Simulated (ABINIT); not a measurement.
**BaTe (Fm-3m): G0W0 in ABINIT against the k mesh**

Wanted: the cheapest k mesh that holds the gap of BaTe (Fm-3m).

Main program and level: ABINIT 10.8.3; PBE and many-body steps on it, plane waves.

This is a report of a sequence of runs, with most program output left out.

The database entry behind the starting cell differs from later determinations by our own check (about 0.2 % short), so it need not match the best structure at ambient conditions.

### 1. The structure

The structure is cubic, space group Fm-3m (No. 225). Conventional cell: a = 6.986 Å, b = 6.986 Å, c = 6.986 Å, α = 90.00°, β = 90.00°, γ = 90.00°. Ba has 6 Te at 3.49 Å nearest. Te has 6 Ba at 3.49 Å nearest. Farther neighbours and most contacts between anions are not listed.

The cell and positions come from the Crystallography Open Database and are kept as given unless a step says otherwise. Spin-orbit coupling is left out unless a step names it.

### 2. Empty states on the mesh, 2×2×2 mesh, 165 bands

This step: ABINIT 10.8.3; DFT, PBE, plane waves, norm-conserving pseudopotentials.

The sums over transitions need many empty states on a uniform mesh; this step solves for them.

run.abi

```
acell 3*1.0 Angstrom
rprim 
  -0.000000000000 3.493000000000 3.493000000000
  3.493000000000 -0.000000000000 3.493000000000
  3.493000000000 3.493000000000 -0.000000000000
ntypat 2
znucl 56 52
natom 2
typat 1 2
xred 
  0.000000000000 0.000000000000 0.000000000000
  0.500000000000 0.500000000000 0.500000000000
pp_dirpath "pseudos"
pseudos "Ba.upf, Te.upf"
ecut 34
ngkpt 2 2 2
nshiftk 1
shiftk 0 0 0
kptopt 1
chksymbreak 0
iscf -2
irdden 1
istwfk *1
nband 165
nbdbuf 14
tolwfr 1e-09
nstep 60
prtvol 0
indata_prefix "in"
outdata_prefix "out"
tmpdata_prefix "tmp"
```

Run with:

```
OMP_NUM_THREADS=1 mpirun -n 4 abinit run.abi > log
```

Elapsed: 57 s, on 4 MPI ranks of Arm Neoverse N1, shared host; peak memory 0.34 GiB; 3.8 min of CPU time.

Numbers from this step:

```yaml
gap: 1.541 eV
k_of_the_valence_top: 0, 0, 0
k_of_the_conduction_bottom: 0.5, 0.5, 0
least_direct_gap: 1.914 eV
k_points_computed: 3
lowest_point_of_the_top_converged_band_above_the_valence_top: 70.2889 eV
```

On this mesh the gap is 1.541 eV.

The density comes from a self-consistent run that is not shown.

### 3. Empty states on the mesh, 1×1×1 mesh, 52 bands

run.abi: that of step 2 with these lines changed.

```diff
@@ -15,3 +15,3 @@
 ecut 34
-ngkpt 2 2 2
+ngkpt 1 1 1
 nshiftk 1
@@ -23,4 +23,4 @@
 istwfk *1
-nband 165
-nbdbuf 14
+nband 52
+nbdbuf 4
 tolwfr 1e-09
```

The job ended after 13 s (4 MPI ranks; peak memory 0.27 GiB; 53 s of CPU time).

This step gave:

```
gap                                                           : 2.952 eV
k of the valence top                                          : 0, 0, 0
k of the conduction bottom                                    : 0, 0, 0
least direct gap                                              : 2.952 eV
k points computed                                             : 1
lowest point of the top converged band, above the valence top : 26.53 eV
```

On this mesh the gap is 2.952 eV.

### 4. Empty states on the mesh, 4×4×4 mesh, 52 bands

run.abi: that of step 3 with these lines changed.

```diff
@@ -15,3 +15,3 @@
 ecut 34
-ngkpt 1 1 1
+ngkpt 4 4 4
 nshiftk 1
```

The job ended after 27 s (4 MPI ranks; peak memory 0.31 GiB; 1.8 min of CPU time).

Numbers from this step:

```
gap                                                           : 1.541 eV
k of the valence top                                          : 0, 0, 0
k of the conduction bottom                                    : 0.5, 0.5, 0
least direct gap                                              : 1.914 eV
k points computed                                             : 8
lowest point of the top converged band, above the valence top : 25.81 eV
```

On this mesh the gap is 1.541 eV.

### 5. Screening, 1×1×1 mesh, 48 bands, screening to 106.1 eV

The RPA dielectric matrix is built and inverted for each q.

This step: RPA screening on PBE, plane waves, norm-conserving pseudopotentials.

run.abi: that of step 4 with these lines changed.

```diff
@@ -15,3 +15,3 @@
 ecut 34
-ngkpt 4 4 4
+ngkpt 1 1 1
 nshiftk 1
@@ -20,10 +20,11 @@
 chksymbreak 0
-iscf -2
-irdden 1
 istwfk *1
-nband 52
-nbdbuf 4
-tolwfr 1e-09
-nstep 60
-prtvol 0
+occopt 1
+irdwfk 1
+optdriver 3
+nband 48
+ecuteps 3.9
+inclvkb 2
+awtr 1
+symchi 1
 indata_prefix "in"
```

Run time: 4.4 s. Hardware: 4 MPI ranks; peak memory 0.19 GiB; 17 s of CPU time.

Numbers from this step:

| Quantity | Value |
| --- | --- |
| ε∞ with local fields, on this mesh, along the program's q direction | 27.88 |
| the same without local fields | 39.16 |
| plasma frequency | 20.51 eV |
| plane waves in the screening matrix | 181 |

Local fields lower ε∞ by 29 %. On a Γ-centred mesh this coarse the value itself is usually too large, while a short band sum pulls it down.

### 6. 1×1×1

This step: G0W0 on PBE, plane waves, norm-conserving pseudopotentials.

run.abi: that of step 5 with these lines changed.

```diff
@@ -23,8 +23,15 @@
 irdwfk 1
-optdriver 3
+optdriver 4
 nband 48
+gwcalctyp 0
+ecutsigx 34
+symsigma 1
+nkptgw 1
+kptgw 
+  0.0000000000 0.0000000000 0.0000000000
+bdgw 
+  11 17
 ecuteps 3.9
-inclvkb 2
-awtr 1
-symchi 1
+irdscr 1
+ppmodel 1
 indata_prefix "in"
```

Wall time 4.6 s (4 MPI ranks); peak memory 0.19 GiB; 18 s of CPU time.

Numbers from this step:

```yaml
g0w0_gap_on_the_points_computed: 2.813 eV
starting_gap_on_the_mesh: 2.952 eV
k_of_the_valence_top: 0, 0, 0
k_of_the_conduction_bottom: 0, 0, 0
z_at_the_valence_top: 0.779
z_at_the_conduction_bottom: 0.809
least_direct_g0w0_gap_on_the_computed_points: 2.813 eV
```

### 7. Screening, 2×2×2 mesh, 48 bands, screening to 106.1 eV

This step: RPA screening on PBE, plane waves, norm-conserving pseudopotentials.

run.abi: that of step 6 with these lines changed.

```diff
@@ -15,3 +15,3 @@
 ecut 34
-ngkpt 1 1 1
+ngkpt 2 2 2
 nshiftk 1
@@ -23,15 +23,8 @@
 irdwfk 1
-optdriver 4
+optdriver 3
 nband 48
-gwcalctyp 0
-ecutsigx 34
-symsigma 1
-nkptgw 1
-kptgw 
-  0.0000000000 0.0000000000 0.0000000000
-bdgw 
-  11 17
 ecuteps 3.9
-irdscr 1
-ppmodel 1
+inclvkb 2
+awtr 1
+symchi 1
 indata_prefix "in"
```

Elapsed: 6.6 s, on 4 MPI ranks; peak memory 0.6 GiB; 26 s of CPU time.

Numbers from this step:

```yaml
eps_infinity_with_local_fields_on_this_mesh_along_the_program_s_q_direction: 11.84
the_same_without_local_fields: 14.26
plasma_frequency: 20.51 eV
plane_waves_in_the_screening_matrix: 181
```

### 8. 2×2×2

The self-energy is evaluated for the states that the input lists, and the levels follow from it, in one-shot runs by the linearised quasiparticle equation.

This step: G0W0 on PBE, plane waves, norm-conserving pseudopotentials.

run.abi: that of step 7 with these lines changed.

```diff
@@ -23,8 +23,17 @@
 irdwfk 1
-optdriver 3
+optdriver 4
 nband 48
+gwcalctyp 0
+ecutsigx 34
+symsigma 1
+nkptgw 2
+kptgw 
+  0.0000000000 0.0000000000 0.0000000000
+  0.5000000000 0.5000000000 0.0000000000
+bdgw 
+  11 17
+  12 15
 ecuteps 3.9
-inclvkb 2
-awtr 1
-symchi 1
+irdscr 1
+ppmodel 1
 indata_prefix "in"
```

Elapsed: 6.5 s, on 4 MPI ranks; peak memory 0.68 GiB; 26 s of CPU time.

Numbers from this step:

```yaml
g0w0_gap_on_the_points_computed: 2.602 eV
starting_gap_on_the_mesh: 1.541 eV
k_of_the_valence_top: 0, 0, 0
k_of_the_conduction_bottom: 0.5, 0.5, 0
z_at_the_valence_top: 0.802
z_at_the_conduction_bottom: 0.819
least_direct_g0w0_gap_on_the_computed_points: 2.984 eV
```

The gap on the mesh goes from 1.54 eV to 2.60 eV, a correction of +1.06 eV.

### 9. Screening, 4×4×4 mesh, 48 bands, screening to 106.1 eV

This step: RPA screening on PBE, plane waves, norm-conserving pseudopotentials.

run.abi: that of step 8 with these lines changed.

```diff
@@ -15,3 +15,3 @@
 ecut 34
-ngkpt 2 2 2
+ngkpt 4 4 4
 nshiftk 1
@@ -23,17 +23,8 @@
 irdwfk 1
-optdriver 4
+optdriver 3
 nband 48
-gwcalctyp 0
-ecutsigx 34
-symsigma 1
-nkptgw 2
-kptgw 
-  0.0000000000 0.0000000000 0.0000000000
-  0.5000000000 0.5000000000 0.0000000000
-bdgw 
-  11 17
-  12 15
 ecuteps 3.9
-irdscr 1
-ppmodel 1
+inclvkb 2
+awtr 1
+symchi 1
 indata_prefix "in"
```

Elapsed: 36 s, on 4 MPI ranks; peak memory 0.99 GiB.

Numbers from this step:

```yaml
eps_infinity_with_local_fields_on_this_mesh_along_the_program_s_q_direction: 6.208
the_same_without_local_fields: 7.349
plasma_frequency: 20.51 eV
plane_waves_in_the_screening_matrix: 181
```

### 10. 4×4×4

This step: G0W0 on PBE, plane waves, norm-conserving pseudopotentials.

run.abi: that of step 9 with these lines changed.

```diff
@@ -23,8 +23,17 @@
 irdwfk 1
-optdriver 3
+optdriver 4
 nband 48
+gwcalctyp 0
+ecutsigx 34
+symsigma 1
+nkptgw 2
+kptgw 
+  0.0000000000 0.0000000000 0.0000000000
+  0.5000000000 0.5000000000 0.0000000000
+bdgw 
+  11 17
+  12 15
 ecuteps 3.9
-inclvkb 2
-awtr 1
-symchi 1
+irdscr 1
+ppmodel 1
 indata_prefix "in"
```

The job ended after 11 s (4 MPI ranks; peak memory 0.88 GiB; 42 s of CPU time).

Numbers from this step:

| Property | Result |
| --- | --- |
| G0W0 gap on the points computed | 2.831 eV |
| starting gap on the mesh | 1.541 eV |
| k of the valence top | 0, 0, 0 |
| k of the conduction bottom | 0.5, 0.5, 0 |
| least direct G0W0 gap on the computed points | 3.236 eV |

Against the run before, the gap moves by +0.229 eV.

### 11. Side by side

Times are wall times on 4 MPI ranks of Arm Neoverse N1, shared host, good to a factor of about two. A run's time includes the screening step that it read.

| run | mesh | bands | screening cutoff (eV) | DFT gap (eV) | gap on the mesh (eV) | direct (eV) | ε∞ used | time |
| --- | --- | --- | --- | --- | --- | --- | --- | --- |
| 1×1×1 | 1×1×1 | 48 | 106.1 | 2.952 | 2.813 | 2.813 | 27.88 | 9 s |
| 2×2×2 | 2×2×2 | 48 | 106.1 | 1.541 | 2.602 | 2.984 | 11.84 | 13 s |
| 4×4×4 | 4×4×4 | 48 | 106.1 | 1.541 | 2.831 | 3.236 | 6.21 | 47 s |

### 12. Outcome

- 1×1×1: 2.813 eV
- 2×2×2: 2.602 eV
- 4×4×4: 2.831 eV
- known limits: not at the basis limit; exchange with frozen shells missing; no spin-orbit coupling; coarse k mesh

What this shows: The setting moved: k mesh. From 1×1×1 to 4×4×4 the gap moves by +0.02 eV, for 5.2 times the time, not steadily: it passes through 2.60 eV. The last step still moves it by +0.229 eV. Bands and screening cutoff are coupled, so a series along one setting does not show full convergence. Bands and cutoff are finite, so the gap is not at the basis limit. The miss can reach some tenths of an eV and take either sign; the mesh is an error of its own. The 1×1×1 mesh is coarse for this cell, which bears on the long-range parts of exchange and screening. The norm-conserving file of at least one element keeps a d shell over frozen s and p shells of the same row. Exchange with those shells is missing from the self-energy, an error of 0.3 to 0.9 eV in cases checked, whose sign depends on which edge lies on those atoms. The many-body steps are scalar-relativistic: spin-orbit coupling is not in them.

[Paths, hosts, dates, memory and timing lines, banners, echoed tables and standing remarks are left out of the program output.]

[Logs are printed without paths, hosts, clocks, repeated set-up lines and the standing remarks that a program may print on its own settings, such as how far it seeks lower states.]

[Runs of the session that timed out or met a known fault of the program may be left out.]

[Hosts, paths, dates, database ids (printed as entryN), source tags and the programs' standing remarks are cut or masked in the printed files.]

[G0W0 gaps are taken among the corrected bands and points alone; a level outside them can change the order at an edge.]

[Where the unnamed code stands beside ABINIT at settings called matched, ABINIT's density can come from a denser mesh and the files from another edition; pairs whose starting gaps differed by over 0.03 eV were left out, so agreement reads better than it is.]
